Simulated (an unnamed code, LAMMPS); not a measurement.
# Settings and their price: Na+ TFSI- in fluoroethylene carbonate at 400 K (152 atoms)

Density of this cell: 1.58 g/cm³. The cell holds 152 atoms: 2 N, 4 S, 44 O, 40 C, 24 F, 36 H and 2 Na. Cell: a = 12.540 Å, b = 12.540 Å, c = 12.540 Å, α = 90.0°, β = 90.0°, γ = 90.0°. 12 fluoroethylene carbonate, 2 Na+, 2 TFSI- placed at random, at 1.58 g/cm³; overlaps pushed apart, then 10 ps at 550 K with Joung-Cheatham ions (J. Phys. Chem. B 112, 9020 (2008)); MMFF94 bonds, angles, torsions, charges and radii (Halgren, J. Comput. Chem. 17, 490 (1996)) in harmonic and 12-6 forms; charges of ions scaled by 0.8. Snapshot after 30 ps at 400 K and fixed volume.

Geometry: as built.

Reference run: Kohn-Sham DFT, PBE+D4, PAW (set soft_2), plane waves (unnamed code), cutoff 420 eV, Γ point, fixed occupations.

| Item | Value |
| --- | --- |
| r.m.s. force component | 1.201 eV/Å |
| pressure | 3.849 GPa |
| gap (highest filled to lowest empty level) | 4.903 eV |
| SCF cycles | 11 |
| time | 12 s on 8 threads of AMD EPYC 9R45, shared host |

Variants, in no order:
A. charge +1 (smearing 0.025 eV, spin polarised)
B. support functions medium
C. cutoff 250 eV

Q: Order the variants from the smallest to the largest r.m.s. change of the forces.

B, A, C.

| variant | Δ force, r.m.s. (meV/Å) | share of r.m.s. force (%) |
| --- | --- | --- |
| B. support functions medium | 5.90 | 0.491 |
| A. charge +1 (smearing 0.025 eV, spin polarised) | 136 | 11.3 |
| C. cutoff 250 eV | 379 | 31.6 |

[Hosts, paths, dates, database ids (printed as entryN), source tags and the programs' standing remarks are cut or masked in the printed files.]

[The MMFF94 radii named for the starting cell were scaled by 0.96; in molecules described by MMFF94, hydrogen bound to N, O or S took a small fixed 12-6 site in their place.]
